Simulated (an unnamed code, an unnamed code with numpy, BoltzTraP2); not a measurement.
**What limits the mobility in BaS**

Estimate the carrier mobilities of BaS from masses, dielectric constants, phonons and deformation potentials. The cell was relaxed beforehand at this level; its volume lies 2.0 % over that of the starting entry.

Calculated with the unnamed code; DFT PBE, scalar-relativistic, plane waves, PAW.

### 1. The structure

Symmetry: Fm-3m, No. 225, cubic system. Conventional cell: a = 6.429 Å, b = 6.429 Å, c = 6.429 Å, α = 90.00°, β = 90.00°, γ = 90.00°. Nearest to Ba lie 6 S at 3.21 Å. S has 6 Ba at 3.21 Å nearest. Farther neighbours and most contacts between anions are not listed.

### 2. Tight relaxation

The runs that follow take small differences, which need a base closer to rest than an ordinary relaxation gives.

Contents of input.yaml:

```yaml
crystal:
  lattice:
    - [0.0, 3.2143927454, 3.2143927454]
    - [3.2143927454, 0.0, 3.2143927454]
    - [3.2143927454, 3.2143927454, 0.0]
  atoms:
    - { symbol: Ba, position: [0.0, 0.0, 0.0] }
    - { symbol: S, position: [0.5, 0.5, 0.5] }
kpoints:
  mp_grid: { grid: [8, 8, 8] }
hamiltonian:
  xc: pbe
scf:
  occupations: { method: fixed }
output:
  forces: true
  stress: true
  eigenvalues: true
relax:
  adjacent_minimum: "off"
  f_tol: 0.001
  max_steps: 60
  cell: { stress_tol: 0.01 }
```

Command:

```bash
dft run input.yaml --threads 2 --pin off --max-ram 5120MiB --backend cpu --events-out ev --progress --plain --runs-dir out
```

Numbers of over 12 decimals in the logs are rounded to 6 here.

Log:

```text
Engine: dft, x86_64-unknown-linux-gnu
Pseudopotentials: kind: paw
Pseudopotential: Ba, paw, valence charge 10, recommended cutoff 420 eV (normal), Ba.paw
Pseudopotential: S, paw, valence charge 6, recommended cutoff 420 eV (normal), S.paw
Functional definition: PBE
  parameter kappa = 0.804
  parameter beta = 0.066725
  exchange = pbe_x(kappa = kappa, mu = beta*pi^2/3)
[...]
--- Relaxed structure (1 steps of the walk, 1 accepted, 1 SCFs on fresh bases) ---
  F+E_penalty+E_count = -6855.86415217 eV   max|allowed force component| = 2.163e-29 eV/Å   (the final SCF, on the basis selected at the relaxed cell)
  cell:  # Å, volume = 66.4243 Å³
    - [0.0, 3.2143927454, 3.2143927454]
    - [3.2143927454, 0.0, 3.2143927454]
    - [3.2143927454, 3.2143927454, 0.0]
  atoms:
    - { symbol: Ba, position: [0.0, 0.0, 0.0] }
    - { symbol: S, position: [0.500000, 0.500000, 0.500000] }
[key lines of the parts left out:]
SCF converged after 5 iterations
Free energy (F): -6855.864152 eV
Fermi energy:    5.610413 eV
P = ⅓ Tr σ = -0.0073 GPa (-0.073 kbar)
```

The job ended after 2.2 s (2 threads of Intel Xeon Platinum 8259CL at 2.50GHz (Skylake/Cascade Lake), shared host; peak memory 0.4 GiB; 4 s of CPU time).

Little changed from the start: no atom moved by 0.005 Å and no cell edge by 0.1 %.

Numbers from this step:

```
free energy                         : -6855.8642 eV
pressure                            : -0.007299 GPa
energy per atom                     : -3427.9321 eV
volume per atom                     : 33.21 Å³
VBM k                               : 0, 0, 0
CBM k                               : 0, -0.5, -0.5
gap on the ground-state mesh        : 2.234 eV
direct gap on the ground-state mesh : 2.350 eV
```

### 3. Curvature at the band edges

The curvature is taken from levels at small steps around each extremum, in 13 directions and at two step lengths.

input.yaml, the sections that differ from step 2:

```yaml
scf:
  occupations: { method: gaussian, width: 0.01 }
  n_extra_bands: 8
output:
  eigenvalues: true
  eigenstates:
    kpoints:
      - [0.0, -0.5, -0.5]
      - [0.0, -0.495907308, -0.495907308]
      - [0.004092692, -0.5, -0.495907308]
      - [0.004092692, -0.495907308, -0.5]
      - [0.00289397, -0.49710603, -0.49421206]
      - [-0.00289397, -0.49710603, -0.5]
      - [0.00289397, -0.49421206, -0.49710603]
      - [-0.00289397, -0.5, -0.49710603]
      [... 151 more points cut here ...]
checkpoint:
  read: start.run
  write: ck
  compress: false
  write_wavefunctions: false
  write_every: 100000
# crystal, kpoints, hamiltonian: as in step 2
# relax: removed
```

Log:

```text
Warning: checkpoint.read: basis.xc_grid differs: saved 2, current 1 (points along each axis for each point of the dense box; where the key is left out runs that use forces, runs that use the stress, dielectric runs by a finite field, finite-displacement phonons, runs of phonons.displacement_patterns under a GGA or a meta-GGA, phonons by method: dfpt, dielectric runs by the response, runs on support functions, runs on [...]
[...]
--- Band table (eV; the first three rows and the last of 29) ---
  k-point 0: bands = [... 4 lower, -4.6532, 5.6104, 5.6104, 5.6104, 9.2022, 9.5695, 9.5695, 9.5695, ... 4 higher]
  k-point 1: bands = [... 4 lower, -4.3623, 5.2299, 5.4255, 5.4255, 9.5268, 9.7851, 9.7851, 9.8009, ... 4 higher]
  k-point 2: bands = [... 4 lower, -3.9257, 4.5360, 5.0520, 5.0520, 9.7183, 10.3920, 10.3920, 10.9621, ... 4 higher]
  k-point 28: bands = [... 4 lower, -4.0603, 4.5801, 5.1745, 5.1745, 9.8892, 9.8892, 11.8777, 12.4448, ... 4 higher]
[key lines of the parts left out:]
SCF converged after 3 iterations
Free energy (F): -6855.864176 eV
Fermi energy:    6.727230 eV
```

Run time: 3.6 s. Hardware: 2 threads; peak memory 0.4 GiB.

Numbers from this step:

| Item | Value |
| --- | --- |
| gap | 2.234 eV |
| least direct gap at the extrema | 2.350 eV |

Principal masses from central differences at 0.008 and 0.03 1/Å; none where several bands meet, where no mass tensor could be fitted or where the gap at the point is too small for a parabola. Band extrema:

| band | point | k1 | k2 | k3 | valleys in the zone | degeneracy | E - E_VBM (eV) | direct gap there (eV) | m1 (m_e) | m2 (m_e) | m3 (m_e) | DOS mass of one valley (m_e) | conductivity mass (m_e) | non-parabolicity (1/eV) |
| --- | --- | --- | --- | --- | --- | --- | --- | --- | --- | --- | --- | --- | --- | --- |
| conduction | X | 0 | -0.5 | -0.5 | 3 | 1 | 2.234 | 2.35 | 0.339 | 0.339 | 1.3 | 0.531 | 0.45 | - |
| valence | Γ | 0 | 0 | 0 | 1 | 3 | 0 | 3.592 | - | - | - | - | - | - |
| valence | X | 0 | -0.5 | -0.5 | 3 | 2 | -0.1161 | 2.35 | - | - | - | - | - | - |

The refined gap is 2.234 eV, within a few meV of the value on the ground-state mesh. The valence top is threefold here, which spin–orbit coupling would split.

### 4. Deformation potentials

Levels of different cells share no zero. Differences between bands need none; single edges are taken against the potential at the nuclei and a deep semicore band.

This step: DFT PBE, scalar-relativistic, plane waves, PAW (unnamed code with numpy post-processing).

This step gave:

| Item | Value |
| --- | --- |
| bulk modulus | 41.8 GPa |
| conduction volume potential | 5.087 eV, from the deepest semicore band |
| valence volume potential | 3.717 eV, from the deepest semicore band |
| C11 | 89.8 GPa |
| C12 | 17.7 GPa |
| C44 | 18.7 GPa |
| shear deformation potential b | -0.94 eV (Bir-Pikus, valence band at Γ) |
| shear deformation potential d | -1.35 eV (Bir-Pikus, valence band at Γ) |
| Ξu of the X valleys | 0.656 eV, Herring-Vogt Xi_u of that conduction valley |
| effective acoustic potentials | 5.11, 4.37 eV, electrons and holes, as the scattering model takes them: the volume part, with a shear part where a uniaxial potential or b and d were obtained; below cubic symmetry the r.m.s. over the strain directions that were run, each counted once |
| volume deformation potential of the gap | 1.37 eV, dE_gap/dlnV |
| pressure coefficient of the gap | -32.8 meV/GPa |

Central differences at +-0.005; hydro per unit volume strain; trig: xy = yz = xz; mean over a degenerate set; potential at the nuclei: smooth potential under a Gaussian of 0.2 Å, mean over atoms; neither reference gives absolute potentials. Deformation, by row:

| strain | band | point | kx (Å⁻¹) | ky (Å⁻¹) | kz (Å⁻¹) | dE/d(strain), from the electrostatic potential at the nuclei (eV) | the same from the deepest semicore band (eV) | lowest branch less the mean (eV) | highest branch less the mean (eV) |
| --- | --- | --- | --- | --- | --- | --- | --- | --- | --- |
| hydro | conduction | X | -0.977 | 0 | 0 | 3.779 | 5.087 | - | - |
| hydro | valence | Γ | 0 | 0 | 0 | 2.41 | 3.717 | 0 | 0 |
| zz | conduction | X | -0.977 | 0 | 0 | 3.552 | 4.871 | - | - |
| zz | conduction | X | 0 | 0 | -0.977 | 4.208 | 5.528 | - | - |
| zz | valence | Γ | 0 | 0 | 0 | 2.408 | 3.728 | -1.881 | 0.94 |
| trig | conduction | X | -0.977 | 0 | 0 | -0.011 | -0.003 | - | - |
| trig | valence | Γ | 0 | 0 | 0 | -0.002 | 0.006 | -4.677 | 2.338 |

One per cent more volume, by uniform scaling, moves the gap of 2.23 eV by +14 meV.

### 5. Zone-centre phonons and dielectric response

The response to fields and displacements at Γ gives ε∞, the Born charges and the optical modes.

This step: DFT PBE, scalar-relativistic, plane waves, PAW (unnamed code).

input.yaml, the sections that differ from step 3:

```yaml
scf:
  occupations: { method: fixed }
output:
  eigenvalues: true
phonons:
  method: dfpt
  dielectric: true
  rigid_motions: translations
# crystal, kpoints, hamiltonian: as in step 3
# checkpoint: removed
```

Log:

```text
[...]
Crystal: 2 atoms, lattice volume = 66.424 Å³
Basis set: ecut = 420 eV, 1291 PW (Γ), exchange–correlation on 64×64×64 points (8 copies of the dense FFT grid, shifted against one another)
Bands: 12, of which v1, the nominal top of the filled ones, is band 8 counted from 1 (7 counted from 0)
Symmetry: 48 space group operations
k-points: 59 of 512 (irreducible under 8 space group operations, time reversal used)
[...]
optical modes at Γ + LO–TO along q̂ = [1.0000, 0.0000, 0.0000]:
      ω (cm⁻¹)  modes    IR ((D/Å)²/amu)
[...]
optical modes at Γ + LO–TO along q̂ = [0.0000, 1.0000, 0.0000]:
      ω (cm⁻¹)  modes    IR ((D/Å)²/amu)
        135.25      2            12.0274
        242.89      1             6.0137
  optical modes at Γ + LO–TO along q̂ = [0.0000, 0.0000, 1.0000]:
      ω (cm⁻¹)  modes    IR ((D/Å)²/amu)
        135.25      2            12.0274
        242.89      1             6.0137
[key lines of the parts left out:]
SCF converged after 7 iterations
Free energy (F): -6855.864152 eV
Fermi energy:    5.610416 eV
```

Elapsed: 25 s, on 2 threads; peak memory 0.6 GiB.

This step gave:

| Item | Value |
| --- | --- |
| Γ frequencies | 0, 0, 0, 135.2, 135.2, 135.2 cm⁻¹ (negative: imaginary), no LO-TO term |
| point group | m-3m |

ε∞:

```
4.74 0.00 0.00
0.00 4.74 0.00
0.00 0.00 4.74
```

ε₀ (ions relaxed, fixed cell):

```
15.30  0.00  0.00
 0.00 15.30  0.00
 0.00  0.00 15.30
```

Born charge (rows field, columns displacement) (e), principal values of the symmetric part by kind of site:

| atom | atoms with these values | low | middle | high | mean |
| --- | --- | --- | --- | --- | --- |
| Ba1 | 1 | 2.60 | 2.60 | 2.60 | 2.60 |
| S2 | 1 | -2.60 | -2.60 | -2.60 | -2.60 |

In full for S2:

```
-2.60  0.00  0.00
 0.00 -2.60  0.00
 0.00  0.00 -2.60
```

Transverse modes. Infrared lines, with heights relative to the strongest:

| position (cm⁻¹) | label | IR intensity ((D/A)^2/amu), degenerate modes summed, relative |
| --- | --- | --- |
| 135 | T1u | 100 |

No LO-TO term; unit eigenvectors of the mass-weighted matrix. Modes at Γ, with each element's share of the kinetic energy:

| mode | frequency (cm⁻¹) | symmetry | Ba % | S % |
| --- | --- | --- | --- | --- |
| 1 | 0.0 | T1u | 81 | 19 |
| 2 | 0.0 | T1u | 81 | 19 |
| 3 | 0.0 | T1u | 81 | 19 |
| 4 | 135.2 | T1u | 19 | 81 |
| 5 | 135.2 | T1u | 19 | 81 |
| 6 | 135.2 | T1u | 19 | 81 |

Displacements in mode 6 (135.2 cm⁻¹), the largest set to 1:
```
Ba1  0.00  0.00 -0.23
S2   0.00  0.00  1.00
```

The ions raise the dielectric constant from 4.74 to 15.3, as means over the axes. At Γ itself the modes leave out the LO-TO term; with it the longitudinal polar modes lie above their transverse partners.

### 6. Polaron and mobility models

The masses and dielectric data now enter closed formulas: Feynman's polaron for polar coupling, and, with the potentials and the stiffness, relaxation times for acoustic, polar and impurity scattering.

This step: DFT PBE, scalar-relativistic, plane waves, PAW (unnamed code with numpy post-processing).

Numbers from this step:

- electron hydrogenic level: 26.2 meV, effective-mass donor or acceptor, conductivity mass and static constant
- electron bohr radius: 18 Å
- hole hydrogenic level: 51.9 meV, effective-mass donor or acceptor, conductivity mass and static constant
- hole bohr radius: 9.07 Å
- Wannier exciton binding: 181, 17.4 meV, with eps_inf and with eps_static

Parabolic valleys; elastic rates added, polar scattering with in-scattering (Rode's ladder). Electrons at 300 K, model:

| n = N_ionised (cm^-3) | mobility (cm²/Vs) | \|S\| (uV/K) | conductivity (S/cm) | power factor (uW/cm K²) |
| --- | --- | --- | --- | --- |
| 1.00e15 | 40.3 | 1078 | 0.00646 | 0.0075 |
| 1.00e16 | 40.2 | 880 | 0.0644 | 0.0498 |
| 1.00e17 | 39.7 | 683 | 0.635 | 0.296 |
| 1.00e18 | 37.5 | 489 | 6.01 | 1.44 |
| 1.00e19 | 33.9 | 301 | 54.4 | 4.94 |
| 1.00e20 | 33.9 | 136 | 543 | 10 |

Isotropic Froehlich model, one effective LO mode; binding, v, w, mass and radius near 0 K, while the mobility takes v and w at 300 K. Polarons, by row:

| carrier | Froehlich alpha | alpha hw (meV) | Feynman binding energy (meV) | v | w | model mass v²/w² (band masses) | radius (Å) | Hellwarth mobility at 300 K (cm²/Vs) |
| --- | --- | --- | --- | --- | --- | --- | --- | --- |
| electron | 2.25 | 67.8 | 70.3 | 3.24 | 2.63 | 1.52 | 25.4 | 23.5 |
| hole | 3.59 | 108 | 115 | 3.52 | 2.39 | 2.17 | 12.2 | 5.42 |

300 K, model. Table of mobility, electron, mobility by carriers:

| carriers (cm^-3) | mobility, electron, mobility (cm²/Vs) |
| --- | --- |
| 1.0e15 | 40.3 |
| 1.0e16 | 40.2 |
| 1.0e17 | 39.7 |
| 1.0e18 | 37.5 |
| 1.0e19 | 33.9 |
| 1.0e20 | 33.9 |

Models at n = N_ionised = 1e16 cm^-3; no intervalley or optical deformation scattering. Electron mobility against temperature; values in cm²/Vs:

| temperature (K) | Hellwarth polaron | acoustic | polar optical | impurity | total |
| --- | --- | --- | --- | --- | --- |
| 100 | 131 | 5300 | 658 | 20600 | 531 |
| 150 | 53.8 | 2880 | 171 | 33300 | 157 |
| 200 | 35.3 | 1870 | 84.2 | 47300 | 79.5 |
| 300 | 23.5 | 1020 | 42.1 | 78300 | 40.2 |
| 400 | 19.1 | 663 | 30.5 | 1.1e5 | 29 |
| 500 | 16.8 | 474 | 25.3 | 1.5e5 | 23.8 |
| 700 | 14.1 | 286 | 20.3 | 2.3e5 | 18.6 |

Models at n = N_ionised = 1e16 cm^-3; no intervalley or optical deformation scattering. Table of hole mobility, Hellwarth polaron by temperature:

| temperature (K) | hole mobility, Hellwarth polaron (cm²/Vs) |
| --- | --- |
| 100 | 28.7 |
| 150 | 11.7 |
| 200 | 7.81 |
| 300 | 5.42 |
| 400 | 4.57 |
| 500 | 4.12 |
| 700 | 3.62 |

Formulas: α = (e²/4πε₀ħ)(1/ε∞ − 1/ε₀)√(m/2ħω) with the density-of-states mass of one valley; Feynman's variational v and w at temperature (Ōsaka), with Hellwarth's mobility on the conductivity mass; acoustic rate ∝ D² kT g(E)/C; Brooks–Herring impurities; elastic rates added at each energy, and the polar term solved with its in-scattering on Rode's ladder of energies E ± ħω; hydrogenic level 13.6 eV · m/ε₀² on the conductivity mass. The relaxation-time rows were computed again from the same inputs, since a first pass had left out the in-scattering and read low.

The models took:

| Property | Result |
| --- | --- |
| masses from | DFT PBE, scalar-relativistic, plane waves, PAW  |
| coupling from | DFT PBE, scalar-relativistic, plane waves, PAW  |
| ε∞ | 4.744  |
| ε static | 15.3  |
| LO energy | 30.11 meV, effective (Hellwarth-Biaggio B) |
| longitudinal modulus | 75.9 GPa |
| potential reference | deepest semicore band  |
| electron DOS mass | 0.531 m_e, one valley and band |
| electron conductivity mass | 0.45 m_e |
| electron valleys or bands | 3  |
| electron deformation potential | 5.11 eV (0.5 at least) |
| hole DOS mass | 1.35 m_e, one valley and band |
| hole conductivity mass | 0.892 m_e |
| hole valleys or bands | 3  |

### 7. Outcome

```
electron polaron                           : α = 2.25, binding 70.3 meV, Hellwarth mobility (polar modes) 23.5 cm²/Vs at 300 K
hole polaron                               : α = 3.59, binding 115 meV, Hellwarth mobility (polar modes) 5.42 cm²/Vs at 300 K
electron mobility, model, 300 K, 1e17 cm⁻³ : 39.7 cm²/Vs
electron hydrogenic level                  : 26.2 meV, effective-mass donor or acceptor, conductivity mass and static constant
electron bohr radius                       : 18 Å
hole hydrogenic level                      : 51.9 meV, effective-mass donor or acceptor, conductivity mass and static constant
hole bohr radius                           : 9.07 Å
Wannier exciton binding                    : 181, 17.4 meV, with eps_inf and with eps_static
```

What this shows: The relaxation-time mobilities include in-scattering, computed again from the inputs after a first pass without it. Both carriers couple with intermediate strength, and form large polarons of raised mass. No relaxation-time mobility is given for the hole: its polar coupling is too strong for a scattering picture. The continuum model cannot tell whether a carrier traps itself on a few atoms, as holes do in many halides and oxides. Two models stand side by side: the polaron model dresses the carrier and counts polar modes alone, while the relaxation-time model keeps the bare mass and adds acoustic and impurity scattering, so their mobilities need not agree. Hellwarth's formula also reads low where kT is well under the phonon energy, by about 3kT/2ħω. For electrons at 300 K and 1e16 cm⁻³ the polar optical scattering limits the model's mobility. These are closed-form models on parabolic, isotropic bands, good for trends. They leave out intervalley, optical deformation and piezoelectric scattering, so where polar coupling is weak the mobilities can be several times too high, for holes up to ten times. Semilocal functionals usually give gaps that are too small, and light masses that are too light along with them. Spin–orbit coupling is left out, which can shift and split bands of the heavier elements.

[Launcher and loader lines and one remark on files are left out of these logs.]

[Logs are printed without paths, hosts, clocks, repeated set-up lines and the standing remarks that a program may print on its own settings, such as how far it seeks lower states.]

[Hosts, paths, dates, database ids (printed as entryN), source tags and the programs' standing remarks are cut or masked in the printed files.]
